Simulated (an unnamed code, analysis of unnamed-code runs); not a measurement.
**V_K centre in CaF2: hyperfine coupling against experiment**

Subject: V_K centre in CaF2. Wanted: its hyperfine coupling, in one set-up (LDA, 96-site cell, LDA lattice, 420 eV, k: the single point 1/4 1/4 1/4 then 2x2x2 shifted 0.5 0.5 0.5). The model is a cell of 96 host atoms. The isotropic coupling follows from the spin density at the nucleus, the nuclear g-factor and the total spin. A local or semilocal functional is the cheapest first rung.

**The experiment.** 19F of the F2- molecule, contact part, printed as 267 G: 748.3 MHz, by EPR (spin resonance) (quoted in “Geometry and charge distribution of H centres in the fluorite structure”, 1981, S Parker, K S Song, C R A Catlow and A M Stoneham, quoting earlier work (1974)). The calculation is set beside it at the end.

Main program and level: unnamed code; plane-wave PAW DFT, LDA; relaxation of all atoms of a defect supercell.

### Step 1. Set-up

The cell holds 96 atoms: 32 Ca and 64 F. Its edges and angles: a = 10.652 Å, b = 10.652 Å, c = 10.652 Å, α = 90.0°, β = 90.0°, γ = 90.0°. It derives from CaF2 (space group Fm-3m). Nearest the centre at fractional (0.250, 0.375, 0.375): F12 at 0.94 Å, F6 at 0.94 Å, Ca27 at 1.88 Å, Ca16 at 1.88 Å, F31 at 2.98 Å, F10 at 2.98 Å, F33 at 2.98 Å, F8 at 2.98 Å. The cell carries charge +1.

The host's primitive cell comes from a first run (plane-wave PAW DFT, LDA; relaxation of the host's cell and atoms): vectors of 3.766, 3.766 and 3.766 Å. That is 12.59 Å³ an atom, 7.3 % under the diffraction cell's volume. The supercell is built on it.

### Step 2. Relaxation, charge +1

Every later number rests on the structure around the defect, so the atoms are relaxed at the host's lattice first.

Contents of relax/input.yaml:

```yaml
relax:
  f_tol: 0.02
  max_steps: 80
  escape_saddle: false
crystal:
  lattice:
    - [10.6523158, 0.0, 0.0]
    - [0.0, 10.6523158, 0.0]
    - [0.0, 0.0, 10.6523158]
  atoms:
    - { symbol: Ca, position: [0.0, 0.0, 0.0] }
    - { symbol: Ca, position: [0.0, 0.25, 0.25] }
    - { symbol: Ca, position: [0.25, 0.0, 0.25] }
    - { symbol: Ca, position: [0.25, 0.25, 0.0] }
    - { symbol: F, position: [0.125, 0.125, 0.125] }
    - { symbol: F, position: [0.161658695, 0.375, 0.375] }
    - { symbol: F, position: [0.375, 0.125, 0.375] }
    - { symbol: F, position: [0.375, 0.375, 0.125] }
    - { symbol: F, position: [0.125, 0.125, 0.375] }
    - { symbol: F, position: [0.125, 0.375, 0.125] }
    - { symbol: F, position: [0.375, 0.125, 0.125] }
    - { symbol: F, position: [0.338341305, 0.375, 0.375] }
[... 1 atom line left out ...]
    - { symbol: Ca, position: [0.0, 0.25, 0.75] }
[... 1 atom line left out ...]
    - { symbol: Ca, position: [0.25, 0.25, 0.5] }
    - { symbol: F, position: [0.125, 0.125, 0.625] }
[... 2 atom lines left out ...]
    - { symbol: F, position: [0.375, 0.375, 0.625] }
[... 1 atom line left out ...]
    - { symbol: F, position: [0.125, 0.375, 0.625] }
    - { symbol: F, position: [0.375, 0.125, 0.625] }
[... 1 atom line left out ...]
    - { symbol: Ca, position: [0.0, 0.5, 0.0] }
    - { symbol: Ca, position: [0.0, 0.75, 0.25] }
    - { symbol: Ca, position: [0.25, 0.5, 0.25] }
[... 1 atom line left out ...]
    - { symbol: F, position: [0.125, 0.625, 0.125] }
[... 1 atom line left out ...]
    - { symbol: F, position: [0.375, 0.625, 0.375] }
[... 1 atom line left out ...]
    - { symbol: F, position: [0.125, 0.625, 0.375] }
[... 1 atom line left out ...]
    - { symbol: F, position: [0.375, 0.625, 0.125] }
[... 1 atom line left out ...]
    - { symbol: Ca, position: [0.0, 0.5, 0.5] }
[... 1 atom line left out ...]
    - { symbol: Ca, position: [0.25, 0.5, 0.75] }
    - { symbol: Ca, position: [0.25, 0.75, 0.5] }
    - { symbol: F, position: [0.125, 0.625, 0.625] }
[... 5 atom lines left out ...]
    - { symbol: F, position: [0.375, 0.625, 0.625] }
[... 2 atom lines left out ...]
    - { symbol: Ca, position: [0.5, 0.25, 0.25] }
[... 3 atom lines left out ...]
    - { symbol: F, position: [0.625, 0.375, 0.375] }
    - { symbol: F, position: [0.875, 0.125, 0.375] }
    - { symbol: F, position: [0.875, 0.375, 0.125] }
    - { symbol: F, position: [0.625, 0.125, 0.375] }
    - { symbol: F, position: [0.625, 0.375, 0.125] }
[... 1 atom line left out ...]
    - { symbol: F, position: [0.875, 0.375, 0.375] }
    - { symbol: Ca, position: [0.5, 0.0, 0.5] }
    - { symbol: Ca, position: [0.5, 0.25, 0.75] }
[... 5 atom lines left out ...]
    - { symbol: F, position: [0.875, 0.375, 0.625] }
[... 1 atom line left out ...]
    - { symbol: F, position: [0.625, 0.375, 0.625] }
[... 2 atom lines left out ...]
    - { symbol: Ca, position: [0.5, 0.5, 0.0] }
    - { symbol: Ca, position: [0.5, 0.75, 0.25] }
[... 4 atom lines left out ...]
    - { symbol: F, position: [0.875, 0.625, 0.375] }
[... 1 atom line left out ...]
    - { symbol: F, position: [0.625, 0.625, 0.375] }
[... 3 atom lines left out ...]
    - { symbol: Ca, position: [0.5, 0.5, 0.5] }
[... 10 atom lines left out ...]
    - { symbol: F, position: [0.875, 0.875, 0.875] }
total_charge: 1
basis:
  ecutwfc: 420
  xc_grid: 2
hamiltonian:
  xc: lda
kpoints:
  mp_grid: { grid: [1, 1, 1], shift: [0.25, 0.25, 0.25] }
magnetization:
  spin_polarized: true
  initial_magnetization: 1
  spin_locking: { lock_magnetization: hard }
scf:
  occupations: { method: fermi_dirac, width: 0.01 }
  max_iter: 120
output:
  forces: true
checkpoint:
  write: "../relax.run"
  compress: false
  write_wavefunctions: true
  write_every: 100000
```

Launch:

```bash
$ dft run input.yaml --threads 2 --pin off --max-ram 4710MiB --backend cpu --events-out ev --progress --plain --runs-dir out
```

Numbers of over 12 decimals in the logs are rounded to 6 here.

The log of the run:

```text
[... repeated set-up lines and file paths are left out, and long positions are rounded to six places ...]
Engine: dft, aarch64-unknown-linux-gnu
Pseudopotentials: kind: paw
Pseudopotential: Ca, paw, valence charge 10, recommended cutoff 420 eV (normal), Ca.paw
Pseudopotential: F, paw, valence charge 7, recommended cutoff 420 eV (normal), F.paw
Functional definition: SPW92
  exchange = slater_x
  correlation = pw_c
Crystal: 96 atoms, lattice volume = 1208.738 Å³
Basis set: ecut = 420 eV, 23583 PW (Γ), exchange–correlation on 144×144×144 points (8 copies of the dense FFT grid, shifted against one another)
Bands: 480, of which v1, the nominal top of the filled ones, is band 384 counted from 1 (383 counted from 0)
Symmetry: 4 space group operations
k-points: 1
Non-local potential: Ca, projectors of the file, l = 0: 3, l = 1: 2, l = 2: 2
Non-local potential: F, projectors of the file, l = 0: 2, l = 1: 2, l = 2: 1
PAW form: soft (Blöchl's): semilocal exchange-correlation on the pseudo side does not see the compensation charge
PAW frozen core: Ca, regenerated for the run's functional, and the local potential with it (the file was generated under x = pbe(κ = 0.804, μ = 0.219515), c = pbe(β = 0.066725))
PAW frozen core: F, regenerated for the run's functional, and the local potential with it (the file was generated under x = pbe(κ = 0.804, μ = 0.219515), c = pbe(β = 0.066725))
PAW one-centre angular grid: Ca, 110 points (default); XC on 64 Gauss nodes
PAW one-centre angular grid: F, 110 points (default); XC on 64 Gauss nodes
Initial density: superposition of atomic densities (chi_scale 0.1, normalization cell, long waves kept (reshape's long-wave potential 0.07 eV rms))
Starting moments: Σ|m| = 1 μB on 96 of 96 sites
Initial wavefunctions: pseudopotential atomic-orbital guess
Functional: x = slater, c = lda
SCF iter   1: F=—  HF=-107844.134487 eV  |F-HF|=—  |Δ(HF+E_count)|=         —  Δρ=8.91e-2 (↑8.66e-2 ↓8.91e-2)  dr2=3.58e2  dr2_m=7.57e-1  M=1.000 μB ∫|m|=1.093 μB  β_m=0.30  ethr=3.10e-3  ⟨swp⟩=11.0  Hψ=5702  notcnv=0
preconditioner: auto → Resta (q_TF=auto, 2.529 Å⁻¹)  ε∞=4.3  [insulator: Δε(μ)=1.025 eV  Ē_g=15.703 eV  σ=0.010 eV  W_gap=1.00  n_scr=340 (ndim 8)  ℏωp=28.3 eV  f_vac=0.000  D(μ)=0.00/eV (n_scr^D=0)  ε∞_Penn≈4.3]
spin=Collinear: Resta preconditioning applied to the charge; magnetization (m = ρ↑ − ρ↓) channel mixes plain (no charge-response kernel on spin).
SCF iter   2: F=—  HF=-107760.680929 eV  |F-HF|=—  |Δ(HF+E_count)|=    8.35e1  Δρ=3.11e-2 (↑2.88e-2 ↓3.11e-2)  dr2=6.21e1  dr2_m=5.16e-1  M=1.000 μB ∫|m|=1.071 μB  β_m=0.37  ethr=3.10e-3  ⟨swp⟩=4.5  Hψ=1913  notcnv=0  defer=181
SCF iter   3: F=—  HF=-107742.202651 eV  |F-HF|=—  |Δ(HF+E_count)|=    1.85e1  Δρ=1.97e-2 (↑1.43e-2 ↓1.97e-2)  dr2=1.86e1  dr2_m=3.52e-1  M=1.000 μB ∫|m|=1.109 μB  β_m=0.58  ethr=3.10e-3  ⟨swp⟩=5.0  Hψ=1919  notcnv=0  defer=179
SCF iter   4: F=—  HF=-107738.504974 eV  |F-HF|=—  |Δ(HF+E_count)|=    3.70e0  Δρ=2.38e-2 (↑1.03e-2 ↓2.38e-2)  dr2=1.29e1  dr2_m=7.52e-1  M=1.000 μB ∫|m|=1.161 μB  β_m=0.52  ethr=2.42e-3  ⟨swp⟩=6.0  Hψ=1838  notcnv=0  defer=179
SCF iter   5: F=—  HF=-107735.664771 eV  |F-HF|=—  |Δ(HF+E_count)|=    2.84e0  Δρ=1.55e-2 (↑3.73e-3 ↓1.55e-2)  dr2=3.78e0  dr2_m=6.07e-1  M=1.000 μB ∫|m|=1.160 μB  β_m=0.72  ethr=1.68e-3  ⟨swp⟩=4.5  Hψ=1836  notcnv=0  defer=179
SCF iter   6: F=—  HF=-107735.140221 eV  |F-HF|=—  |Δ(HF+E_count)|=   5.25e-1  Δρ=3.72e-3 (↑1.61e-3 ↓3.72e-3)  dr2=2.25e-1  dr2_m=3.69e-2  M=1.000 μB ∫|m|=1.078 μB  β_m=0.76  ethr=4.92e-4  ⟨swp⟩=6.0  Hψ=1704  notcnv=0  defer=179
SCF iter   7: F=—  HF=-107735.164023 eV  |F-HF|=—  |Δ(HF+E_count)|=   2.38e-2  Δρ=8.98e-3 (↑1.06e-3 ↓8.98e-3)  dr2=1.31e0  dr2_m=2.16e-1  M=1.000 μB ∫|m|=1.102 μB  β_m=0.76  ethr=2.94e-5  ⟨swp⟩=8.5  Hψ=1683  notcnv=0  defer=181
SCF iter   8: F=—  HF=-107735.177378 eV  |F-HF|=—  |Δ(HF+E_count)|=   1.34e-2  Δρ=7.73e-3 (↑5.41e-4 ↓7.73e-3)  dr2=9.81e-1  dr2_m=1.63e-1  M=1.000 μB ∫|m|=1.112 μB  β_m=0.71  ethr=2.94e-5  ⟨swp⟩=9.0  Hψ=1532  notcnv=0  defer=180
SCF iter   9: F=—  HF=-107735.167739 eV  |F-HF|=—  |Δ(HF+E_count)|=   9.64e-3  Δρ=8.17e-3 (↑3.36e-4 ↓8.17e-3)  dr2=1.02e0  dr2_m=1.83e-1  M=1.000 μB ∫|m|=1.097 μB  β_m=0.70  ethr=2.94e-5  ⟨swp⟩=6.0  Hψ=1341  notcnv=0  defer=180
SCF iter  10: F=—  HF=-107735.151820 eV  |F-HF|=—  |Δ(HF+E_count)|=   1.59e-2  Δρ=9.57e-4 (↑2.84e-4 ↓9.57e-4)  dr2=1.69e-2  dr2_m=2.33e-3  M=1.000 μB ∫|m|=1.076 μB  β_m=0.60  ethr=2.94e-5  ⟨swp⟩=5.0  Hψ=807  notcnv=0  defer=179
SCF iter  11: F=—  HF=-107735.152805 eV  |F-HF|=—  |Δ(HF+E_count)|=   9.85e-4  Δρ=3.31e-3 (↑1.41e-4 ↓3.31e-3)  dr2=1.82e-1  dr2_m=3.02e-2  M=1.000 μB ∫|m|=1.082 μB  β_m=0.60  ethr=2.21e-6  ⟨swp⟩=4.0  Hψ=1187  notcnv=0  defer=179
SCF iter  12: F=—  HF=-107735.151567 eV  |F-HF|=—  |Δ(HF+E_count)|=   1.24e-3  Δρ=2.79e-3 (↑8.18e-5 ↓2.79e-3)  dr2=1.29e-1  dr2_m=2.14e-2  M=1.000 μB ∫|m|=1.080 μB  β_m=0.80  ethr=2.21e-6  ⟨swp⟩=1.0  Hψ=781  notcnv=0  defer=179
SCF iter  13: F=—  HF=-107735.149298 eV  |F-HF|=—  |Δ(HF+E_count)|=   2.27e-3  Δρ=3.78e-4 (↑7.23e-5 ↓3.78e-4)  dr2=2.20e-3  dr2_m=3.58e-4  M=1.000 μB ∫|m|=1.074 μB  β_m=0.70  ethr=2.21e-6  ⟨swp⟩=6.0  Hψ=807  notcnv=0  defer=180
SCF iter  14: F=—  HF=-107735.151171 eV  |F-HF|=—  |Δ(HF+E_count)|=   1.87e-3  Δρ=8.49e-5 (↑2.64e-5 ↓8.49e-5)  dr2=1.44e-4  dr2_m=1.73e-5  M=1.000 μB ∫|m|=1.074 μB  β_m=0.67  ethr=2.87e-7  ⟨swp⟩=3.0  Hψ=1212  notcnv=0  defer=180
SCF iter  15: F=—  HF=-107735.151160 eV  |F-HF|=—  |Δ(HF+E_count)|=   1.04e-5  Δρ=2.70e-4 (↑1.45e-5 ↓2.70e-4)  dr2=1.17e-3  dr2_m=2.01e-4  M=1.000 μB ∫|m|=1.074 μB  β_m=0.67  ethr=1.88e-8  ⟨swp⟩=3.5  Hψ=1263  notcnv=0  defer=180
SCF iter  16: F=—  HF=-107735.151146 eV  |F-HF|=—  |Δ(HF+E_count)|=   1.40e-5  Δρ=5.15e-5 (↑4.32e-6 ↓5.15e-5)  dr2=4.40e-5  dr2_m=7.37e-6  M=1.000 μB ∫|m|=1.074 μB  β_m=0.63  ethr=1.88e-8  ⟨swp⟩=2.5  Hψ=875  notcnv=0  defer=180
SCF iter  17: F=-107735.151145 eV  HF=-107735.151146 eV  |F-HF|=4.73e-7  |Δ(HF+E_count)|=   4.59e-7  Δρ=5.41e-6 (↑2.69e-6 ↓5.41e-6)  dr2=5.94e-7  dr2_m=5.48e-8  M=1.000 μB ∫|m|=1.074 μB  ethr=1.30e-9  ⟨swp⟩=1.5  Hψ=1753  notcnv=0
SCF 1 converged in 17 iterations: F = -107735.151145 eV  dr2 = 5.94e-7
  greatest PAW one-centre occupation: 0.996 electrons in one spin orbital (limit 2), on the Ca atom at site 26 (counted from 0), in its partial waves of l = 0
relax step   1: F+E_penalty+E_count = -107735.15114526 eV  Δ(F+E_penalty+E_count) = +0.000e0 eV  max|allowed force component| = 4.109e0 eV/Å  Δτ_max = 0.0000 Å  (17 SCF iters, dr2 threshold 1.00e-5 eV, accepted)
[... the SCF cycles and remarks between the steps are left out from here to the last step ...]
relax step   2: F+E_penalty+E_count = -107736.00098283 eV  Δ(F+E_penalty+E_count) = -8.498e-1 eV  max|allowed force component| = 1.590e0 eV/Å  Δτ_max = 0.1069 Å  (15 SCF iters, dr2 threshold 1.00e-4 eV, accepted)
relax step   3: F+E_penalty+E_count = -107736.45833331 eV  Δ(F+E_penalty+E_count) = -4.574e-1 eV  max|allowed force component| = 5.328e-1 eV/Å  Δτ_max = 0.2000 Å  (12 SCF iters, dr2 threshold 1.00e-4 eV, accepted)
relax step   4: F+E_penalty+E_count = -107736.51628957 eV  Δ(F+E_penalty+E_count) = -5.796e-2 eV  max|allowed force component| = 7.895e-3 eV/Å  Δτ_max = 0.0820 Å  (7 SCF iters, dr2 threshold 3.19e-5 eV, accepted)
iter 1 solved again at ethr=3.37e-9 eV; its pass at ethr=3.10e-3 eV (dr2=2.58e-5 eV) is discarded
SCF iter   1: F=—  HF=-107736.516308 eV  |F-HF|=—  |Δ(HF+E_count)|=         —  Δρ=3.35e-5 (↑1.78e-5 ↓3.35e-5)  dr2=2.58e-5  dr2_m=2.11e-6  M=1.000 μB ∫|m|=1.076 μB  β_m=0.30  ethr=3.37e-9  ⟨swp⟩=1.0  Hψ=2662  notcnv=0  defer=184
SCF iter   2: F=—  HF=-107736.516305 eV  |F-HF|=—  |Δ(HF+E_count)|=   2.91e-6  Δρ=1.30e-5 (↑1.15e-5 ↓1.30e-5)  dr2=5.89e-6  dr2_m=3.17e-7  M=1.000 μB ∫|m|=1.076 μB  β_m=0.34  ethr=3.37e-9  ⟨swp⟩=2.0  Hψ=1044  notcnv=0  defer=184
SCF iter   3: F=—  HF=-107736.516305 eV  |F-HF|=—  |Δ(HF+E_count)|=   3.06e-7  Δρ=9.75e-6 (↑7.73e-6 ↓9.75e-6)  dr2=3.15e-6  dr2_m=2.56e-7  M=1.000 μB ∫|m|=1.076 μB  β_m=0.55  ethr=7.68e-10  ⟨swp⟩=1.0  Hψ=776  notcnv=0  defer=184
SCF iter   4: F=—  HF=-107736.516305 eV  |F-HF|=—  |Δ(HF+E_count)|=   1.51e-8  Δρ=7.35e-6 (↑3.99e-6 ↓7.35e-6)  dr2=1.45e-6  dr2_m=6.54e-8  M=1.000 μB ∫|m|=1.076 μB  β_m=0.49  ethr=4.11e-10  ⟨swp⟩=2.0  Hψ=1154  notcnv=0  defer=184
SCF iter   5: F=-107736.516304 eV  HF=-107736.516304 eV  |F-HF|=4.63e-9  |Δ(HF+E_count)|=   1.55e-7  Δρ=1.05e-6 (↑9.56e-7 ↓1.05e-6)  dr2=2.77e-8  dr2_m=2.82e-9  M=1.000 μB ∫|m|=1.076 μB  ethr=1.30e-11  ⟨swp⟩=2.0  Hψ=2596  notcnv=0
SCF 5 converged in 5 iterations: F = -107736.516304 eV  dr2 = 2.77e-8
relax step   5: F+E_penalty+E_count = -107736.51630436 eV  Δ(F+E_penalty+E_count) = -1.479e-5 eV  max|allowed force component| = 7.295e-3 eV/Å  Δτ_max = 0.0000 Å  (5 SCF iters, accepted)
NSCF: frozen V_eff on 1 k-points
the band table was solved once a step of the walk had ended and its energy, with any forces and stress, was formed, with the checks that follow a solve (3710 applications of the Hamiltonian). They found nothing against the state; [...]
SCF converged after 5 iterations
Magnetization: 1.0000 μB (384.0000 up, 383.0000 down)
Absolute magnetization: 1.0758 μB (∫|ρ↑−ρ↓|, with the PAW one-centre terms)
Spin contamination: 0.0001 ħ² per cell (⟨S²⟩ above its minimum at these occupations)
Per-site moments (μB) at R_I (Å): [(-0.000363997, 0.951258), (-0.000359733, 0.950770), (-0.00036016, 0.951122), [... 93 left out ...]
Free energy (F): -107736.516304 eV
Harris-Foulkes:  -107736.516304 eV  (|F-HF|=4.63e-9)
Internal energy: -107736.497050 eV  (E = F + TS)
E sigma→0 (E₀):  -107736.506677 eV
Entropy (-TS):   -0.019254 eV (-0.201 meV/atom)
Fermi energy:    3.497297 (↑ 7.468979, ↓ 3.497297) eV
--- Per-component energies (eV) ---
  E_band       = -5584.332644
  E_kinetic    = 22119.679811
  E_local      = -55199.222210  (includes V_loc(G=0)·N_el)
  E_nonlocal   = 6988.413128
  E_hartree    = 19449.699855
  E_xc         = -9380.963510
  E_vxc        = -11984.166085  (∫ρ·V_xc dr)
  E_paw        = -38128.968945  (= ΣΔE_a)
  E_vpaw       = -6408.567652  (= ΣTr[D̂ρ^β])
  E_aug_tail   = 0.130530  (compensation charges beyond the density's cutoff)
  E_ewald      = -53601.575124
  E_core_change = 16.309415  (= ΣΔE_core)
  E_smearing   = -0.019254  (= −TS)
  E_closure    = 0.000000  (closes the sum)
  E_deformation_potential = 16.254710  (in the stress; not in F)
  Σ components = -107736.516304   (vs F -107736.516304, Δ=0.00e0)
--- Forces (eV/Å), atoms counted from 1 ---
  atom   1  Ca    -0.00034123    -0.00263212    -0.00263212
  atom   2  Ca    -0.00388449     0.00289673     0.00289673
  [... 3 atoms left out ...]
  atom   6  F     -0.00729525     0.00105134     0.00105134
  [... 1 atom left out ...]
  atom   8  F      0.00096120    -0.00249993    -0.00013173
  [... 1 atom left out ...]
  atom  10  F     -0.00090851    -0.00128991    -0.00168852
  [... 1 atom left out ...]
  atom  12  F      0.00729525    -0.00105134    -0.00105134
  [... 3 atoms left out ...]
  atom  16  Ca     0.00000000    -0.00729275     0.00729275
  [... 3 atoms left out ...]
  atom  20  F      0.00090851     0.00128991     0.00168852
  [... 1 atom left out ...]
  atom  22  F     -0.00096120     0.00249993     0.00013173
  [... 4 atoms left out ...]
  atom  27  Ca     0.00000000     0.00729275    -0.00729275
  [... 3 atoms left out ...]
  atom  31  F      0.00090851     0.00168852     0.00128991
  [... 1 atom left out ...]
  atom  33  F     -0.00096120     0.00013173     0.00249993
  [... 63 atoms left out ...]
  max |Σ_I F_I| component: 3.74e-18 eV/Å
--- Band table (eV) ---
  k-point 0 ↑: bands = ["-31.4929", "-31.4748", "-31.4744", "-31.4741", [... 472 left out ...] "13.9728", "14.1096", "14.1100", "14.1103"]
  k-point 0 ↓: bands = ["-31.4932", "-31.4751", "-31.4747", "-31.4744", [... 472 left out ...] "13.9751", "14.1122", "14.1127", "14.1129"]
--- Relaxed structure (5 steps of the walk, 5 accepted, 0 SCFs on fresh bases) ---
  F+E_penalty+E_count = -107736.51630436 eV   max|allowed force component| = 7.295e-3 eV/Å
  atoms:
    - { symbol: Ca, position: [1.528992247348672e-5, 4.9219288648326863e-5, 4.921928864832678e-5] }
    - { symbol: Ca, position: [8.065907244805091e-5, 0.250006, 0.250006] }
    [... 3 atoms left out ...]
    - { symbol: F, position: [0.125152, 0.374997, 0.374997] }
    [... 1 atom left out ...]
    - { symbol: F, position: [0.374993, 0.375106, 0.125027] }
    [... 1 atom left out ...]
    - { symbol: F, position: [0.124999, 0.375055, 0.125019] }
    [... 1 atom left out ...]
    - { symbol: F, position: [0.374848, 0.375003, 0.375003] }
    [... 3 atoms left out ...]
    - { symbol: Ca, position: [0.25, 0.250041, 0.499959] }
    [... 3 atoms left out ...]
    - { symbol: F, position: [0.375001, 0.374945, 0.624981] }
    [... 1 atom left out ...]
    - { symbol: F, position: [0.125007, 0.374894, 0.624973] }
    [... 4 atoms left out ...]
    - { symbol: Ca, position: [0.25, 0.499959, 0.250041] }
    [... 3 atoms left out ...]
    - { symbol: F, position: [0.375001, 0.624981, 0.374945] }
    [... 1 atom left out ...]
    - { symbol: F, position: [0.125007, 0.624973, 0.374894] }
    [... 63 atoms left out ...]
```

Elapsed: 5.7 min, on 2 threads of Arm Neoverse V2, shared host; peak memory 3.2 GiB.

[end of part 1 of 2]

[Logs are printed without paths, hosts, clocks, repeated set-up lines and the standing remarks that a program may print on its own settings, such as how far it seeks lower states.]

[Hosts, paths, dates, database ids (printed as entryN), source tags and the programs' standing remarks are cut or masked in the printed files.]

[For some hosts the program warned that the k-mesh of the response run may be too coarse for force constants and the static dielectric constant; such warnings are not shown here.]
